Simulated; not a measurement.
# The substitutional impurity Pb_Ac in AcCl3 (P6_3/m) at charge 0, part 2 of 3

How does the lattice of AcCl3 (P6_3/m) respond to Pb_Ac at charge 0, and which states lie at the filling edge? The model is a cell of 48 host atoms with 1 Ac taken out and 1 Pb put in.

Plane-wave PAW DFT, r2SCAN; relaxation and single points of a defect supercell.

So far: The starting structure; Relaxing the atoms, r2SCAN.

### 3. Single point on the relaxed structure

Level of this step: plane-wave PAW DFT, r2SCAN; single point of a neutral defect supercell on the structure relaxed with r2SCAN.

This run also reports how far each state near the gap is spread, and the spin density at the nuclei.

q0_M1.point/input.yaml reads:

```yaml
crystal:
  checkpoint: "../q0_M1.relax.run"
  host: checkpoint
basis:
  ecutwfc: 500
  xc_grid: 2
hamiltonian:
  xc: r2scan
kpoints:
  mp_grid: { grid: [1, 1, 1], shift: [0.25, 0.25, 0.25] }
magnetization:
  spin_polarized: true
  initial_magnetization: 1
  spin_locking: { lock_magnetization: hard }
scf:
  occupations: { method: fixed }
  max_iter: 60
output:
  forces: true
  eigenvalues: true
  charged_corrections:
    epsilon: [3.43, 3.43, 3.72]
    static_epsilon: [7.27, 7.27, 9.66]
    defect_position: [0.333333, 0.333333, 0.625]
  eigenstates: { localisation: true }
  populations: true
  efg: {}
  band_densities: [{ bands: [v1, v1] }, { bands: [c1, c1] }]
  write_density: true
  write_potential: true
  volumetric_format: npy
  elf: true
checkpoint:
  read: "../q0_M1.relax.run"
  write: "../q0_M1.point.run"
  compress: false
  write_wavefunctions: false
  write_every: 100000
```

Started as:

```bash
$ dft run input.yaml --threads 4 --pin off --max-ram 7536MiB --backend cpu --events-out ev --progress --plain --runs-dir out
```

Numbers of over 12 decimals in the logs are rounded to 6 here.

Output:

```text
[...]
crystal.checkpoint: the structure is that of <dir>, a `relax` run, at its step 4: its result, under r2scan at a charge of 0 e; 48 atoms read, 0 with a starting moment; crystal.structure_sha256 for this input is
Ac: projections on atomic orbitals take those of the free atom [Xe 4f14] 5d10 5f0 6s2 6p6 6d1 7s2, of charge +0.00 (hamiltonian.pseudopotentials.projection_atoms); [...]
Pb, Ac: output.efg is read without spin–orbit coupling, which moves field gradients at and beside such atoms by some per cent and up to a factor of two; PAW files take it under magnetization.noncollinear and magnetization.spin_orbit
[...]
Crystal: 48 atoms, lattice volume = 1410.180 Å³
Basis set: ecut = 500 eV, 35895 PW (Γ), exchange–correlation on 240×240×150 points (8 copies of the dense FFT grid, shifted against one another)
Bands: 299, of which v1, the nominal top of the filled ones, is band 249 counted from 1 (248 counted from 0)
Symmetry: 1 space group operations
[...]
k-points: 1
[...]
Stability of the state it starts from, as read at its close in the collinear treatment: not read, because the mixer in use, unlike msr1, does not test its closes by its own steps (another_mixer); its run was given moments
Starting moments: Σ|m| = 1 μB on 48 of 48 sites; this step starts from the density that it was given
[...]
SCF iter   1: F=—  HF=-227527.682021 eV  |F-HF|=—  |Δ(HF+E_count)|=         —  Δρ=2.60e-7 (↑2.43e-7 ↓2.60e-7)  dr2=3.72e-9  dr2_τ=3.03e-11  dr2_m=2.21e-11  M=1.000 μB ∫|m|=1.149 μB  β_m=1.20  ethr=2.37e-12  ⟨swp⟩=3.0  Hψ=1478  notcnv=0
[...]
SCF iter   2: F=-227527.682021 eV  HF=-227527.682021 eV  |F-HF|=2.94e-9  |Δ(HF+E_count)|=   1.34e-9  Δρ=1.80e-7 (↑1.80e-7 ↓1.77e-7)  dr2=1.99e-9  dr2_τ=1.71e-11  dr2_m=4.72e-12  M=1.000 μB ∫|m|=1.149 μB  ethr=1.00e-12  ⟨swp⟩=6.0  Hψ=2711  notcnv=0
SCF 1 converged in 2 iterations: F = -227527.682021 eV  dr2 = 1.99e-9
[...]
this state was not tested for a lower state beside it, because the mixer in use, unlike msr1, does not test its closes by its own steps (another_mixer; see scf.mixing.algorithm and scf.lower_state_search)
SCF converged after 2 iterations
Magnetization: 1.0000 μB (249.0000 up, 248.0000 down)
Absolute magnetization: 1.1158 μB (∫|ρ↑−ρ↓|, with the PAW one-centre terms)
[...]
Per-site moments (μB) at R_I (Å): [(-0.000409362, 1.242245), (-0.000487099, 1.243623), (-0.000510586, 1.242743), [... 45 left out ...]
Free energy (F): -227527.682021 eV
[...]
Internal energy: -227527.682021 eV  (E = F + TS)
E sigma→0 (E₀):  -227527.682021 eV
Fermi energy:    3.872204 (↑ 3.872204, ↓ 3.871591) eV
[...]
--- Forces (eV/Å), atoms counted from 1 ---
  atom   1  Ac     0.00082835     0.00691223    -0.00015820
  atom   2  Ac     0.00695352    -0.00746874     0.00076957
  [... 5 atoms left out ...]
  atom   8  Cl    -0.00436087     0.00163016     0.01063372
  [... 7 atoms left out ...]
  atom  16  Cl     0.00478939     0.00193496     0.00884426
  [... 3 atoms left out ...]
  atom  20  Cl     0.00017004    -0.00799439     0.01106758
  [... 8 atoms left out ...]
  atom  29  Pb     0.00608130    -0.00642659    -0.00428801
  [... 2 atoms left out ...]
  atom  32  Cl    -0.00355163     0.00211393    -0.01102222
  [... 1 atom left out ...]
  atom  34  Cl     0.00428155    -0.00264201    -0.00244559
  [... 2 atoms left out ...]
  atom  37  Cl    -0.01321305     0.01000957    -0.00120082
  [... 2 atoms left out ...]
  atom  40  Cl     0.00412636     0.00376993    -0.00871079
  [... 3 atoms left out ...]
  atom  44  Cl     0.00289675    -0.00335328    -0.00734351
  [... 2 atoms left out ...]
  atom  47  Cl    -0.00331843    -0.00861918    -0.00266796
  [... 1 atom left out ...]
  max |Σ_I F_I| component: 8.72e-5 eV/Å
--- PAW observables at the nuclei: V_zz in 10²¹ V/m², potentials from the cell's mean, atoms counted from 1 ---
  [... 14 lines on atoms farther from the defect left out ...]
  atom   8  Cl V_zz =    -5.782529   η = 0.9894   by run symmetry: allowed
            electrostatic potential = -1775.829444 V   contact ρ = 24061.244301 e/Å³   contact ρ_s (e/Å³): all electrons +0.102493, valence +0.057375
  [... 14 lines on atoms farther from the defect left out ...]
  atom  16  Cl V_zz =    -5.794442   η = 0.9207   by run symmetry: allowed
[...]
atom  20  Cl V_zz =    -5.718725   η = 0.9576   by run symmetry: allowed
[...]
atom  29  Pb V_zz =    -2.528585   η = 0.2870   by run symmetry: allowed
[...]
atom  32  Cl V_zz =    -5.944979   η = 0.9738   by run symmetry: allowed
[...]
atom  34  Cl V_zz =    +6.076412   η = 0.5940   by run symmetry: allowed
[...]
atom  37  Cl V_zz =    +5.665087   η = 0.6168   by run symmetry: allowed
[...]
atom  40  Cl V_zz =    +6.054375   η = 0.9850   by run symmetry: allowed
[...]
atom  44  Cl V_zz =    -6.009335   η = 0.9755   by run symmetry: allowed
[...]
atom  47  Cl V_zz =    +5.892465   η = 0.5938   by run symmetry: allowed
[...]
--- Band table (eV) ---
[...]
--- Löwdin populations: 48 sites ---
  site symbol       q [e]    m [muB]
     0     Ac     20.3815    -0.0024
     1     Ac     20.3819    -0.0027
  [... 5 atoms left out ...]
     7     Cl      7.2239     0.0682
  [... 7 atoms left out ...]
    15     Cl      7.2251     0.0638
  [... 3 atoms left out ...]
    19     Cl      7.2258     0.0629
  [... 8 atoms left out ...]
    28     Pb     13.0212     0.1282
  [... 2 atoms left out ...]
    31     Cl      7.2250     0.0648
  [... 1 atom left out ...]
    33     Cl      7.2201     0.0752
  [... 2 atoms left out ...]
    36     Cl      7.2199     0.0749
  [... 2 atoms left out ...]
    39     Cl      7.2239     0.0687
  [... 3 atoms left out ...]
    43     Cl      7.2244     0.0665
  [... 2 atoms left out ...]
    46     Cl      7.2197     0.0768
  [... 1 atom left out ...]
  spilling = 0.001661 (of n_electrons = 497.000000)
--- Band densities, each state counted as filled ---
  window                                       electrons  max residual (eV)  cut levels
  bands: [v1, v1]                    1.000000 + 1.000000             4.1e-6           0
  bands: [c1, c1]                    1.000000 + 1.000000             8.0e-5           0
```

The job ended after 1.7 min (4 threads of Arm Neoverse V1, shared host; peak memory 5.3 GiB).

From eigenstates.tsv, first k-point; energies on the run's zero. The participation number counts the atoms that a state is spread over, of 48; bands count from 0.

| spin | band | energy (eV) | occupation | participation | largest share on | share |
| --- | --- | --- | --- | --- | --- | --- |
| down | 242 | 3.774 | 1.00 | 26.6 | Cl37 | 0.07 |
| down | 243 | 3.787 | 1.00 | 22.5 | Cl47 | 0.10 |
| down | 244 | 3.807 | 1.00 | 32.7 | Cl16 | 0.05 |
| down | 245 | 3.832 | 1.00 | 25.5 | Cl44 | 0.08 |
| down | 246 | 3.846 | 1.00 | 25.7 | Cl37 | 0.08 |
| down | 247 | 3.872 | 1.00 | 22.5 | Cl47 | 0.09 |
| down | 248 | 4.018 | 0.00 | 16.8 | Pb29 | 0.13 |
| down | 249 | 9.475 | 0.00 | 4.8 | Pb29 | 0.43 |
| down | 250 | 9.499 | 0.00 | 4.8 | Pb29 | 0.44 |
| down | 251 | 9.743 | 0.00 | 4.8 | Pb29 | 0.43 |
| down | 252 | 9.884 | 0.00 | 30.6 | Ac4 | 0.07 |
| up | 243 | 3.745 | 1.00 | 28.8 | Cl47 | 0.07 |
| up | 244 | 3.778 | 1.00 | 35.7 | Cl9 | 0.04 |
| up | 245 | 3.795 | 1.00 | 29.5 | Cl40 | 0.07 |
| up | 246 | 3.806 | 1.00 | 27.3 | Cl16 | 0.07 |
| up | 247 | 3.822 | 1.00 | 28.4 | Cl20 | 0.07 |
| up | 248 | 3.872 | 1.00 | 24.9 | Pb29 | 0.09 |
| up | 249 | 9.400 | 0.00 | 4.4 | Pb29 | 0.46 |
| up | 250 | 9.424 | 0.00 | 4.4 | Pb29 | 0.46 |
| up | 251 | 9.668 | 0.00 | 4.3 | Pb29 | 0.46 |
| up | 252 | 9.878 | 0.00 | 30.4 | Ac4 | 0.07 |
| up | 253 | 10.007 | 0.00 | 26.4 | Ac4 | 0.08 |

Under r2SCAN at one point at (¼, ¼, ¼), the highest filled state is spin up, spread over 25 of 48 atoms, and the lowest empty one, 0.15 eV above it, is spin down, spread over 17 of 48 atoms.

Valence electrons by atom (Löwdin), nearest atoms first, with the excess over far atoms of the same element, which can also hold differences between inequivalent host sites (the log counts sites from 0):

| atom | distance from the centre (Å) | electrons | excess |
| --- | --- | --- | --- |
| Pb29 | 0.02 | 13.021 | - |
| Cl37 | 3.01 | 7.220 | 0.034 |
| Cl34 | 3.01 | 7.220 | 0.034 |
| Cl47 | 3.01 | 7.220 | 0.034 |
| Cl8 | 3.02 | 7.224 | 0.038 |
| Cl16 | 3.02 | 7.225 | 0.039 |
| Cl32 | 3.02 | 7.225 | 0.039 |
| Cl40 | 3.02 | 7.224 | 0.038 |

The largest moments in the atoms' spheres: Pb29 0.12, Cl47 0.07, Cl37 0.07, Cl34 0.07, Cl40 0.06, Cl8 0.06 μB.

Contact couplings A = (2/3) μ0 ge μB gN μN ρs / (2S h), for each element's most abundant magnetic isotope:

| atom | isotope | distance from the centre (Å) | contact spin density (e/Å³) | A (MHz) |
| --- | --- | --- | --- | --- |
| Pb29 | 207Pb | 0.02 | 111 | 15548.8 |
| Ac5 | 227Ac | 4.56 | -0.307 | -26.6 |
| Ac3 | 227Ac | 4.97 | -0.171 | -14.8 |
| Ac1 | 227Ac | 4.96 | -0.160 | -13.9 |
| Ac2 | 227Ac | 4.96 | -0.159 | -13.8 |
| Ac26 | 227Ac | 4.96 | -0.158 | -13.7 |
| Ac27 | 227Ac | 4.97 | -0.142 | -12.3 |
| Ac25 | 227Ac | 4.97 | -0.116 | -10.1 |
| Cl47 | 35Cl | 3.01 | 0.113 | 7.3 |
| Cl37 | 35Cl | 3.01 | 0.110 | 7.2 |

Spin density in the ab plane at fractional z = 0.625, through the centre, with atoms of Ac and Pb and Cl within 0.45 Å of it.

Ten even steps from '0' (-0.064 e/Å³) to '9' (0.056 e/Å³), each cell a mean:
```
55555566555555555555555555555555555555
55555555555555555555555555555555555555
55555555555555555555555555555555555555
55555555555555555555555555555555555555
55555555555555555555555555555555565555
55555555555555555555555555555555555555
55555555555555555555555555555555555555
55555555555555555555555555555555555555
55555555555555555555555555555555555555
55555555555555555555555555555555555555
55555555555555555555555567655555555555
55555566555555555555675798655555555555
55556897555555555556885676555555555555
55557867865556665556765555555555555565
55555578655676676555555555555555655555
55555565556610476555555555555555555555
55555555567424765555555555555555555555
55555555567766555555555555555555555555
55555555555555555555555555555555555555
55555555555555555555555555555555555555
55555555678765555555555555555555555555
55555555677655555555555555555555555555
55555556765555555555555555555555555555
55555578865555555555555555555555555555
```
Columns run along a (13.3 Å), rows up along b (13.3 Å). Atoms in or near the plane, at fractional coordinates: Ac at (0.00, 0.67), Pb at (0.33, 0.33), Ac at (0.67, 0.00), Cl at (0.18, 0.44), Cl at (0.51, 0.10), Cl at (0.84, 0.77), Cl at (0.23, 0.07), Cl at (0.56, 0.74), Cl at (0.90, 0.41), Cl at (0.26, 0.83), Cl at (0.59, 0.49), Cl at (0.93, 0.16).

ELF in the ab plane at fractional z = 0.625, through the centre, with atoms of Ac and Pb and Cl within 0.45 Å of it. It is the smooth field of the valence electrons, not physical close to the nuclei.

Values, 13 rows by 16 columns, each cell a mean:
```
0.00 0.16 0.42 0.33 0.30 0.31 0.11 0.17 0.13 0.65 0.40 0.52 0.09 0.01 0.04 0.04
0.01 0.01 0.12 0.62 0.75 0.81 0.23 0.01 0.06 0.34 0.35 0.07 0.06 0.43 0.69 0.41
0.18 0.16 0.43 0.81 0.71 0.69 0.07 0.15 0.64 0.80 0.77 0.17 0.59 0.71 0.85 0.39
0.49 0.58 0.30 0.66 0.52 0.13 0.09 0.69 0.78 0.68 0.53 0.29 0.82 0.73 0.57 0.47
0.37 0.40 0.02 0.03 0.02 0.00 0.14 0.62 0.67 0.39 0.14 0.15 0.43 0.31 0.44 0.38
0.27 0.03 0.09 0.39 0.45 0.06 0.01 0.04 0.22 0.64 0.76 0.36 0.02 0.02 0.34 0.47
0.36 0.17 0.71 0.84 0.72 0.09 0.05 0.15 0.76 0.60 0.82 0.35 0.01 0.22 0.59 0.71
0.26 0.64 0.68 0.74 0.39 0.30 0.34 0.27 0.78 0.81 0.53 0.05 0.28 0.80 0.61 0.80
0.09 0.55 0.63 0.32 0.30 0.07 0.33 0.10 0.16 0.14 0.02 0.03 0.55 0.84 0.73 0.35
0.41 0.06 0.03 0.18 0.35 0.29 0.14 0.01 0.10 0.25 0.10 0.01 0.11 0.21 0.30 0.56
0.69 0.05 0.03 0.26 0.48 0.35 0.04 0.37 0.78 0.81 0.29 0.01 0.02 0.43 0.72 0.74
0.32 0.05 0.53 0.74 0.78 0.56 0.29 0.77 0.64 0.71 0.28 0.45 0.23 0.69 0.80 0.81
0.01 0.35 0.84 0.75 0.69 0.17 0.50 0.81 0.65 0.43 0.39 0.45 0.38 0.30 0.43 0.20
```
Columns run along a (13.3 Å), rows up along b (13.3 Å). Atoms in or near the plane, at fractional coordinates: Ac at (0.00, 0.67), Pb at (0.33, 0.33), Ac at (0.67, 0.00), Cl at (0.18, 0.44), Cl at (0.51, 0.10), Cl at (0.84, 0.77), Cl at (0.23, 0.07), Cl at (0.56, 0.74), Cl at (0.90, 0.41), Cl at (0.26, 0.83), Cl at (0.59, 0.49), Cl at (0.93, 0.16).

ELF of down spins in the ab plane at fractional z = 0.625, through the centre, with atoms of Ac and Pb and Cl within 0.45 Å of it. It is the smooth field of the valence electrons, not physical close to the nuclei.

Values, 13 rows by 16 columns, each cell a mean:
```
0.01 0.16 0.40 0.32 0.30 0.31 0.11 0.17 0.13 0.65 0.40 0.52 0.09 0.01 0.04 0.04
0.01 0.01 0.12 0.62 0.75 0.81 0.23 0.01 0.06 0.34 0.35 0.07 0.06 0.43 0.69 0.41
0.18 0.16 0.43 0.81 0.71 0.69 0.07 0.15 0.64 0.80 0.77 0.17 0.60 0.71 0.85 0.39
0.49 0.58 0.30 0.66 0.52 0.13 0.09 0.69 0.78 0.68 0.53 0.29 0.82 0.73 0.57 0.47
0.37 0.40 0.02 0.03 0.02 0.00 0.14 0.62 0.67 0.39 0.15 0.15 0.43 0.30 0.44 0.38
0.27 0.03 0.08 0.39 0.46 0.06 0.01 0.04 0.22 0.65 0.76 0.34 0.02 0.02 0.34 0.47
0.36 0.17 0.69 0.85 0.72 0.09 0.05 0.15 0.75 0.60 0.81 0.33 0.01 0.22 0.59 0.71
0.26 0.63 0.68 0.73 0.40 0.28 0.32 0.28 0.78 0.82 0.53 0.04 0.27 0.80 0.61 0.80
0.09 0.55 0.62 0.33 0.28 0.06 0.31 0.10 0.16 0.14 0.02 0.03 0.55 0.84 0.73 0.35
0.41 0.06 0.03 0.17 0.33 0.27 0.14 0.01 0.10 0.25 0.10 0.01 0.11 0.21 0.30 0.56
0.69 0.05 0.03 0.27 0.49 0.35 0.04 0.37 0.78 0.81 0.29 0.01 0.02 0.43 0.72 0.74
0.32 0.05 0.53 0.74 0.78 0.56 0.30 0.77 0.64 0.71 0.28 0.45 0.23 0.69 0.80 0.81
0.01 0.36 0.84 0.74 0.69 0.17 0.50 0.81 0.65 0.43 0.39 0.45 0.39 0.30 0.43 0.20
```
Columns run along a (13.3 Å), rows up along b (13.3 Å). Atoms in or near the plane, at fractional coordinates: Ac at (0.00, 0.67), Pb at (0.33, 0.33), Ac at (0.67, 0.00), Cl at (0.18, 0.44), Cl at (0.51, 0.10), Cl at (0.84, 0.77), Cl at (0.23, 0.07), Cl at (0.56, 0.74), Cl at (0.90, 0.41), Cl at (0.26, 0.83), Cl at (0.59, 0.49), Cl at (0.93, 0.16).

(Continued in part 3 of 3.)

[Logs are printed without paths, hosts, clocks, repeated set-up lines and the standing remarks that a program may print on its own settings, such as how far it seeks lower states.]

[Hosts, paths, dates, database ids (printed as entryN), source tags and the programs' standing remarks are cut or masked in the printed files.]

[A defect's name tells the site on which it was built; relaxed atoms can leave that site.]

[For some hosts the program warned that the k-mesh of the response run may be too coarse for force constants and the static dielectric constant; such warnings are not shown here.]
